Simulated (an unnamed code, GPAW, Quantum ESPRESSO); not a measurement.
# The valence band of ZrB2 as photoemission sees it, part 3 of 3

Wanted: projected DOS of ZrB2, weighted into photoemission and X-ray emission spectra, at several levels of theory.

From the literature, measured:
- Band energy, hole-like band below the Fermi level, seen at M in the kz~0 plane; assigned by the authors to kz-broadened projection of the bulk band along H-L-H (at L): 2.5 eV (ARPES; Fe-flux-grown single crystal cleaved in situ along (001); 20 K; Seen at M in the kz~0 plane but assigned to kz-broadened projection of the H-L-H bulk band; compare with calculation at L, not M.). “Experimental observation of bulk nodal lines and electronic surface states in ZrB2”, 2018, arxiv:1805.00827.

unnamed code, Quantum ESPRESSO 7.5 and GPAW 26.7.0; DFT, PBE, plane-wave PAW, default files, scalar-relativistic (the session's first sound run).

So far. Step 2 (Self-consistent run, DOS and bands): The DOS rests on a finite mesh, so a small value at the Fermi level is uncertain. At the Fermi level the DOS is 0.27 states/eV a cell, and on the broadened curves Zr 4d holds 73 % of the total there. Step 5 (The same cell in Quantum ESPRESSO): The run ends at a pressure of 0.57 GPa.

## (7) Projected DOS and spectra

projwfc.x splits the states by atom and shell, which the spectra need, since each shell has its own cross section.

File projwfc.in:

```
&projwfc
  prefix = 'pes'
  outdir = './tmp'
  filpdos = 'pes'
  ngauss = 0
  degauss = 0.00735
  DeltaE = 0.05
  Emin = -12.06
  Emax = 27.94
/
```

Run with:

```sh
$ OMP_NUM_THREADS=1 mpirun -n 4 projwfc.x -nk 4 -in projwfc.in > projwfc.out
```

This step gave:

| Quantity | Value |
| --- | --- |
| share of occupied states in no projected shell | 0.0012 of the occupied states in the window |
| DOS at the Fermi level | 0.2621 states/eV/cell |

Simulated valence spectra by photon energy, shown to 13 eV, since a deeper line would dwarf them at some energies; the 100 % can be that line's tail at the edge; this run's widths, added to any smearing of the DOS itself: Gaussian 0.35 eV, Lorentzian 0.2 eV. Table of intensity by binding energy, zero at the Fermi level; values in % of the maximum within 13 eV:

```
binding energy (eV)  21.2 eV  150 eV  1486.7 eV  5414.7 eV
               -1.0     1.05    1.26       1.55       1.36
               -0.5     1.94    2.26       2.82       2.11
                0.0     9.15    10.5       13.6       8.13
                0.5     18.6    21.2       27.5       15.9
                1.0     32.1    36.3       46.9       27.0
                1.5     49.9    55.8       70.8       41.0
                2.0     69.0    75.0       91.5       54.6
                2.5     84.8    87.5       98.2       61.1
                3.0     82.9    82.0       82.8       56.9
                3.5     96.7    97.9       97.2       83.0
                4.0     64.2    70.0       65.5       72.7
                4.5     55.1    62.5       54.1       74.7
                5.0     46.4    55.5       46.7       79.1
                5.5     33.8    48.4       41.0       82.5
                6.0     26.5    43.8       33.7       66.2
                6.5     23.4    43.6       29.4       52.8
                7.0     23.4    48.6       26.9       38.2
                7.5     24.8    55.8       29.1       39.2
                8.0     20.4    49.2       26.5       39.4
                8.5     12.1    33.0       17.6       28.3
                9.0     15.5    45.1       24.8       40.0
                9.5     24.7    74.6       41.8       63.3
               10.0     28.9    94.0       53.5       85.4
               10.5     19.5    79.3       46.5       97.0
               11.0     9.48    52.6       35.1       95.6
               11.5        -    35.0       26.5       82.7
               12.0        -    24.3       19.5       64.3
               12.5        -    13.5       11.1       36.7
```

Spectra as before, but with a recipe of its own (widths, and in some runs the light), which changes peak heights and what is resolved: Gaussian 0.35 eV, Lorentzian 0.2 eV plus 0 times the binding energy, linear light, analyser at 0°, Fermi edge at 300 K; some photon energies differ too.

## (8) Quantum ESPRESSO: bands

The bands are solved at chosen points on the fixed potential.

File bands.in:

```
&control
  calculation = 'bands'
  prefix = 'pes'
  outdir = './tmp'
  pseudo_dir = './pp'
  verbosity = 'high'
/
&system
  ibrav = 0
  nat = 3
  ntyp = 2
  ecutwfc = 40.0
  ecutrho = 200.0
  occupations = 'smearing'
  nbnd = 19
  smearing = 'fd'
  degauss = 0.00367
/
&electrons
  conv_thr = 1.8e-08
  mixing_beta = 0.5
  electron_maxstep = 120
  diago_full_acc = .true.
/
ATOMIC_SPECIES
Zr 91.2240 zr_pbe_v1.uspp.F.UPF
B 10.8100 b_pbe_v1.4.uspp.F.UPF
CELL_PARAMETERS angstrom
 3.170000000 0.000000000 0.000000000
 -1.585000000 2.745300530 0.000000000
 0.000000000 0.000000000 3.533000000
ATOMIC_POSITIONS crystal
Zr 0.000000000 0.000000000 0.000000000
B 0.666666667 0.333333333 0.500000000
B 0.333333333 0.666666667 0.500000000
K_POINTS crystal
93
 0.00000000 0.00000000 0.00000000 1
 0.05000000 0.00000000 0.00000000 1
 0.10000000 0.00000000 0.00000000 1
 0.15000000 0.00000000 0.00000000 1
 0.20000000 0.00000000 0.00000000 1
 0.25000000 0.00000000 0.00000000 1
 ! [... 85 more points ...]
 0.33333300 0.33333300 0.05000000 1
 0.33333300 0.33333300 0.00000000 1
```

Run with:

```sh
$ OMP_NUM_THREADS=1 mpirun -n 4 pw.x -nk 4 -in bands.in > bands.out
```

Electronic bands along the path, in eV, zero at the Fermi level; # counts the bands kept:

```
    point     #2     #3     #4     #5     #6    #7    #8    #9
        Γ  -2.72  -2.72  -2.67  -2.44   3.31  3.31  4.08  4.08
  halfway  -5.26  -3.36  -2.84  -2.10   2.07  2.71  3.38  3.55
        M  -8.60  -3.98  -3.15  -2.77   2.14  2.21  4.83  4.90
  halfway  -8.42  -5.17  -3.62  -0.80  -0.63  3.02  4.32  5.58
        K  -7.87  -7.00  -2.54  -2.54   1.47  1.47  3.06  8.41
  halfway  -5.50  -3.88  -3.44  -1.20   1.30  1.35  4.11  5.55
        Γ  -2.72  -2.72  -2.67  -2.44   3.31  3.31  4.08  4.08
  halfway  -5.28  -2.15  -2.15  -0.01   1.21  1.21  2.53  2.53
        A  -7.05  -1.06  -1.06   0.24   0.24  0.69  0.69  1.74
  halfway  -5.48  -4.83  -3.62  -1.67   2.36  2.57  2.62  4.05
        L  -7.09  -4.70  -4.22  -2.10   3.65  3.99  5.20  6.14
  halfway  -7.65  -4.89  -3.63  -2.35   3.79  5.03  5.53  6.16
        H  -8.83  -5.02  -2.77  -2.77   4.00  5.93  5.93  6.47
  halfway  -5.41  -4.99  -4.07  -2.05   2.45  3.31  3.47  4.28
        A  -7.05  -1.06  -1.06   0.24   0.24  0.69  0.69  1.74
jump to L  -7.09  -4.70  -4.22  -2.10   3.65  3.99  5.20  6.14
  halfway  -8.25  -4.05  -3.08  -2.94   1.44  4.08  5.01  6.19
        M  -8.60  -3.98  -3.15  -2.77   2.14  2.21  4.83  4.90
jump to H  -8.83  -5.02  -2.77  -2.77   4.00  5.93  5.93  6.47
  halfway  -8.38  -6.10  -2.72  -2.72   3.35  3.35  3.52  7.37
        K  -7.87  -7.00  -2.54  -2.54   1.47  1.47  3.06  8.41
```

Of the bands kept, 2 cross the Fermi level on this path.

## (9) GPAW, plane waves

This step: DFT, PBE, PAW datasets of GPAW, plane waves, scalar-relativistic (GPAW 26.7.0).

GPAW, with its own PAW datasets and plane waves, is a further check on the main run's cell.

File run.py:

```python
import json
import numpy as np
from ase import Atoms
from ase.parallel import paropen
from gpaw import GPAW, PW, FermiDirac, Mixer, MixerDif, setup_paths

atoms = Atoms(['Zr', 'B', 'B'],
              cell=[[3.17, 0.0, 0.0], [-1.585, 2.745301, 0.0], [0.0, 0.0, 3.533]],
              scaled_positions=[[0.0, 0.0, 0.0], [0.666667, 0.333333, 0.5], [0.333333, 0.666667, 0.5]],
              pbc=(True, True, True))
params = dict(mode=PW(500),
              xc='PBE',
              kpts={'size': (12, 12, 10), 'gamma': True},
              occupations=FermiDirac(0.05),
              nbands=-10,
              maxiter=200,
              txt='gs.txt')
atoms.calc = calc = GPAW(**params)
atoms.get_potential_energy()
ef = calc.get_fermi_level()
nk, ns = len(calc.get_ibz_k_points()), calc.get_number_of_spins()
out = dict(free=atoms.get_potential_energy(force_consistent=True), ef=ef, nel=calc.get_number_of_electrons(), cell=atoms.cell[:], frac=atoms.get_scaled_positions(wrap=False),
           eig=[[calc.get_eigenvalues(k, s) for k in range(nk)] for s in range(ns)], forces=atoms.get_forces(apply_constraint=False))
dense = calc.fixed_density(kpts={'size': (18, 18, 14), 'gamma': True}, txt='dos.txt')
out['eig_dense'] = [[dense.get_eigenvalues(k, s) for k in range(len(dense.get_ibz_k_points()))] for s in range(ns)]
dos = dense.dos(shift_fermi_level=False)
e = ef + np.arange(-28, 12, 0.05)
out['e'], out['dos'] = e - ef, dos.raw_dos(e, width=0.1)
kpts = [[0.0, 0.0, 0.0], [0.05, 0.0, 0.0], [0.1, 0.0, 0.0], [0.15, 0.0, 0.0], ..., [0.333333, 0.333333, 0.0]]  # list cut here
bands = calc.fixed_density(kpts=kpts, symmetry='off', txt='bands.txt', convergence={'bands': -2})
out['band_e'] = [[bands.get_eigenvalues(k, s) for k in range(len(kpts))] for s in range(ns)]
with paropen('out.json', 'w') as f:
    json.dump(out, f, default=lambda a: a.tolist())
```

Run with:

```sh
$ OMP_NUM_THREADS=1 mpirun -n 4 gpaw python run.py > run.log
```

This step gave:

| Property | Result |
| --- | --- |
| free energy | -23.88 eV |
| Fermi energy | 12.05 eV |
| DOS at the Fermi level | 0.398 states/eV/cell |

The electronic bands at the labelled points (eV, zero at the Fermi level; # counts the bands kept):

```
    point     #2     #3     #4     #5     #6    #7    #8    #9
        Γ  -2.72  -2.72  -2.67  -2.44   3.31  3.31  4.08  4.08
  halfway  -5.26  -3.36  -2.83  -2.09   2.06  2.71  3.38  3.55
        M  -8.61  -3.98  -3.15  -2.76   2.14  2.21  4.83  4.90
  halfway  -8.43  -5.17  -3.61  -0.80  -0.63  3.02  4.32  5.58
        K  -7.87  -7.00  -2.54  -2.54   1.47  1.47  3.05  8.42
  halfway  -5.49  -3.88  -3.44  -1.20   1.30  1.35  4.11  5.55
        Γ  -2.72  -2.72  -2.67  -2.44   3.31  3.31  4.08  4.08
  halfway  -5.28  -2.15  -2.15  -0.01   1.21  1.21  2.53  2.53
        A  -7.05  -1.06  -1.06   0.24   0.24  0.69  0.69  1.74
  halfway  -5.48  -4.83  -3.62  -1.67   2.36  2.57  2.61  4.05
        L  -7.09  -4.70  -4.21  -2.10   3.64  3.99  5.20  6.14
  halfway  -7.65  -4.88  -3.63  -2.35   3.79  5.03  5.53  6.15
        H  -8.82  -5.02  -2.77  -2.77   3.99  5.93  5.93  6.47
  halfway  -5.41  -5.00  -4.06  -2.04   2.45  3.31  3.47  4.28
        A  -7.05  -1.06  -1.06   0.24   0.24  0.69  0.69  1.74
jump to L  -7.09  -4.70  -4.21  -2.10   3.64  3.99  5.20  6.14
  halfway  -8.24  -4.05  -3.08  -2.94   1.44  4.08  5.00  6.18
        M  -8.61  -3.98  -3.15  -2.76   2.14  2.21  4.83  4.90
jump to H  -8.82  -5.02  -2.77  -2.77   3.99  5.93  5.93  6.47
  halfway  -8.38  -6.10  -2.71  -2.71   3.35  3.35  3.51  7.37
        K  -7.87  -7.00  -2.54  -2.54   1.47  1.47  3.05  8.42
```

The DOS has structure finer than the step of the table below, so its rows give means over 0.5 eV, whole bins alone (the curve runs from -13.9 to 7.9 eV). Peaks (eV: height): -3.40: 2.62, -2.70: 1.96, 1.50: 1.48, 3.20: 1.86, 3.90: 1.98, 4.40: 2.09, 6.60: 1.87.

The DOS by E, zero at the Fermi level; means over each step:

```
E (eV)  DOS (states/eV/cell)
 -13.5                     0
 -13.0               0.00800
 -12.5                 0.109
 -12.0                 0.205
 -11.5                 0.316
 -11.0                 0.527
 -10.5                 0.777
 -10.0                 0.882
  -9.5                 0.664
  -9.0                 0.389
  -8.5                 0.295
  -8.0                 0.564
  -7.5                 0.667
  -7.0                 0.575
  -6.5                 0.531
  -6.0                 0.639
  -5.5                 0.815
  -5.0                  1.14
  -4.5                  1.23
  -4.0                  1.41
  -3.5                  2.30
  -3.0                  1.60
  -2.5                  1.73
  -2.0                  1.12
  -1.5                 0.743
  -1.0                 0.435
  -0.5                 0.247
   0.0                 0.303
   0.5                 0.530
   1.0                 0.813
   1.5                  1.23
   2.0                  1.18
   2.5                  1.26
   3.0                  1.38
   3.5                  1.60
   4.0                  1.81
   4.5                  1.89
   5.0                  1.68
   5.5                  1.28
   6.0                  1.71
   6.5                  1.79
   7.0                  1.44
   7.5                  1.56
```

## (10) GPAW with atomic orbitals

This step: DFT, PBE, PAW datasets of GPAW, numerical atomic orbitals (LCAO), scalar-relativistic (GPAW 26.7.0).

An atomic-orbital basis pays off in large cells; this run shows what it costs in accuracy.

Edit run.py of step 9 so:

```diff
@@ -10,3 +10,3 @@
               pbc=(True, True, True))
-params = dict(mode=PW(500),
+params = dict(mode='lcao',
               xc='PBE',
@@ -16,3 +16,5 @@
               maxiter=200,
-              txt='gs.txt')
+              txt='gs.txt',
+              basis='dzp',
+              h=0.2)
 atoms.calc = calc = GPAW(**params)
@@ -29,3 +31,3 @@
 kpts = [[0.0, 0.0, 0.0], [0.05, 0.0, 0.0], [0.1, 0.0, 0.0], [0.15, 0.0, 0.0], ..., [0.333333, 0.333333, 0.0]]  # list cut here
-bands = calc.fixed_density(kpts=kpts, symmetry='off', txt='bands.txt', convergence={'bands': -2})
+bands = calc.fixed_density(kpts=kpts, symmetry='off', txt='bands.txt')
 out['band_e'] = [[bands.get_eigenvalues(k, s) for k in range(len(kpts))] for s in range(ns)]
```

This step gave:

- free energy: -23.20 eV
- Fermi energy: 12.10 eV
- DOS at the Fermi level: 0.383 states/eV/cell

The electronic bands at the labelled points (eV, zero at the Fermi level; # counts the bands kept):

```
    point     #2     #3     #4     #5     #6    #7    #8    #9
        Γ  -2.73  -2.73  -2.70  -2.44   3.28  3.28  4.07  4.08
  halfway  -5.27  -3.37  -2.83  -2.12   2.12  2.69  3.42  3.60
        M  -8.61  -4.00  -3.13  -2.79   2.19  2.21  4.80  4.90
  halfway  -8.43  -5.17  -3.63  -0.79  -0.63  3.06  4.33  5.62
        K  -7.88  -7.01  -2.55  -2.55   1.50  1.50  3.05  8.46
  halfway  -5.51  -3.88  -3.45  -1.21   1.30  1.39  4.16  5.56
        Γ  -2.73  -2.73  -2.70  -2.44   3.28  3.28  4.07  4.08
  halfway  -5.31  -2.13  -2.13  -0.01   1.20  1.20  2.56  2.56
        A  -7.08  -0.98  -0.98   0.22   0.22  0.66  0.66  1.71
  halfway  -5.51  -4.82  -3.63  -1.67   2.34  2.59  2.71  4.09
        L  -7.09  -4.71  -4.24  -2.12   3.62  4.19  5.16  6.12
  halfway  -7.64  -4.90  -3.65  -2.38   3.75  5.18  5.51  6.13
        H  -8.81  -5.04  -2.80  -2.80   3.94  5.93  5.93  6.47
  halfway  -5.39  -5.03  -4.07  -2.06   2.43  3.30  3.53  4.38
        A  -7.08  -0.98  -0.98   0.22   0.22  0.66  0.66  1.71
jump to L  -7.09  -4.71  -4.24  -2.12   3.62  4.19  5.16  6.12
  halfway  -8.26  -4.05  -3.10  -2.96   1.55  4.09  4.97  6.23
        M  -8.61  -4.00  -3.13  -2.79   2.19  2.21  4.80  4.90
jump to H  -8.81  -5.04  -2.80  -2.80   3.94  5.93  5.93  6.47
  halfway  -8.38  -6.12  -2.73  -2.73   3.38  3.38  3.51  7.43
        K  -7.88  -7.01  -2.55  -2.55   1.50  1.50  3.05  8.46
```

The DOS has structure finer than the step of the table below, so its rows give means over 1 eV, whole bins alone (the curve runs from -13.9 to 7.95 eV). Peaks (eV: height): -4.7: 1.41, -3.4: 2.62, -2.6: 1.97, 2.5: 1.41, 3.2: 1.86, 4.3: 2.10, 6.3: 1.88.

The DOS by E, zero at the Fermi level; means over each step:

```
E (eV)  DOS (states/eV/cell)
   -13                0.0277
   -12                 0.220
   -11                 0.559
   -10                 0.818
    -9                 0.373
    -8                 0.541
    -7                 0.597
    -6                 0.658
    -5                  1.11
    -4                  1.53
    -3                  1.87
    -2                  1.14
    -1                 0.471
     0                 0.321
     1                 0.802
     2                  1.25
     3                  1.34
     4                  1.83
     5                  1.52
     6                  1.58
     7                  1.50
```

## (11) Other settings

This step: DFT, PBEsol, plane-wave PAW, default files, scalar-relativistic; changed: hamiltonian.xc = "pbesol", scf.lower_state_search = "off" (unnamed code).

Some settings are changed to see whether the read-outs move.

File input.yaml:

```yaml
crystal:
  lattice:
    - [3.17, 0.0, 0.0]
    - [-1.585, 2.74530053, 0.0]
    - [0.0, 0.0, 3.533]
  atoms:
    - { symbol: Zr, position: [0.0, 0.0, 0.0] }
    - { symbol: B, position: [0.6666666667, 0.3333333333, 0.5] }
    - { symbol: B, position: [0.3333333333, 0.6666666667, 0.5] }
kpoints:
  mp_grid: { grid: [12, 12, 10] }
scf:
  occupations: { method: fermi_dirac, width: 0.05 }
  n_extra_bands: 10
  lower_state_search: "off"
hamiltonian:
  xc: pbesol
  pseudopotentials: { kind: paw }
output:
  forces: true
  stress: true
  dos:
    projected: true
    de: 0.05
    e_range: [-28, 12]
    nscf_kmesh: { grid: [24, 24, 18] }
```

Run with:

```sh
$ dft run input.yaml --threads 4 --pin off --max-ram 12288MiB --backend cpu --events-out ev --progress --plain --runs-dir out
```

Run time: 3 s. Hardware: 4 threads; peak memory 0.4 GiB.

Numbers from this step:

| Quantity | Value |
| --- | --- |
| free energy | -4437.2160 eV |
| energy at zero smearing | -4437.2147 eV |
| smearing term TS | 0.002637 eV |
| Fermi energy | 15.77 eV |
| pressure | -4.096 GPa |
| share of occupied states in no projected shell | 0.002 of the occupied states in the window |
| DOS at the Fermi level | 0.2705 states/eV/cell |

Side by side:

```
                               quantity  this run  base run  difference
DOS at the Fermi level (states/eV/cell)    0.2705    0.2723    -0.00180
```

## (12) Cross-check between programs

Same cell, functional and SCF mesh; potentials, basis and cutoffs are each program's own. Levels count from each run's own zero. The LCAO run uses a double-zeta polarised basis, which isn't converged: its levels can miss those of plane waves by tenths of an eV or more, filled ones included.

```
quantity  unnamed  QE  GPAW  GPAW LCAO
```

## (13) Outcome

```yaml
least_gap_on_the_mesh_and_the_path: under 0.05 eV or none
strongest_listed_peak_within_13_ev_of_the_zero_at_1486p7_ev: 3.4 eV binding, mostly Zr 4d
strongest_listed_peak_within_13_ev_of_the_zero_at_21p2_ev: 3.4 eV binding, mostly Zr 4d
zr_4d_centre_of_the_filled_part: -4.11 eV (3.0 states an atom)
pbe_3p9_s_on_4_threads: no clear gap, highest Al Kα peak within 13 eV at 3.4 eV (Zr 4d)
spin_orbit_34_s_on_4_threads: no clear gap, highest Al Kα peak within 13 eV at 2.4 eV (Zr 4d)
lda_3p5_s_on_4_threads: no clear gap, highest Al Kα peak within 13 eV at 3.3 eV (Zr 4d)
qe: no clear gap, highest Al Kα peak within 13 eV at 2.4 eV (Zr 4d)
other_settings_3_s_on_4_threads: no clear gap, highest Al Kα peak within 13 eV at 2.3 eV (Zr 4d)
```

ZrB2 is without a gap at the base level, and its valence spectrum changes with photon energy as the shells' cross sections do. At 21.2 eV the valence spectrum has its highest listed peaks within 10.8 eV at 2.5 eV (Zr 4d), 3.4 eV (Zr 4d), 4.6 eV (Zr 4d) and 9.9 eV (Zr 4d). At 1486.7 eV the valence spectrum has its highest listed peaks within 13 eV at 2.4 eV (Zr 4d), 3.4 eV (Zr 4d), 4.6 eV (Zr 4d), 5.5 eV (Zr 4d) and 9.9 eV (Zr 4d), and the deeper Zr 4p line at 26.9 eV is higher still (without the spin–orbit splitting that a measurement shows). The shell named is the one with most of the intensity, cross sections included, not always the one with most states there. No difference from the measured values is worked out, since they weren't matched one to one with these outputs. At 21.2 eV the area is led by Zr 4d (65 %), at 5414.7 eV by Zr 4p (92 %), a shell that the model's window at 21.2 eV leaves out. Kohn–Sham levels aren't quasiparticle energies, so peak positions are approximate. Each run has its own recipe for the spectra (widths, photon energies, in some runs the light), so peak heights and places can differ between runs for that reason too.

[Logs are printed without paths, hosts, clocks, repeated set-up lines and the standing remarks that a program may print on its own settings, such as how far it seeks lower states.]

[Hosts, paths, dates, database ids (printed as entryN), source tags and the programs' standing remarks are cut or masked in the printed files.]

[Maps of the electrostatic potential energy from the unnamed code leave out the sawtooth potential of an applied field or a dipole correction, so their vacuum need not be flat; work functions include it.]

[Peak lists hold at most the 14 tallest peaks of each spectrum; further lines can be left out.]
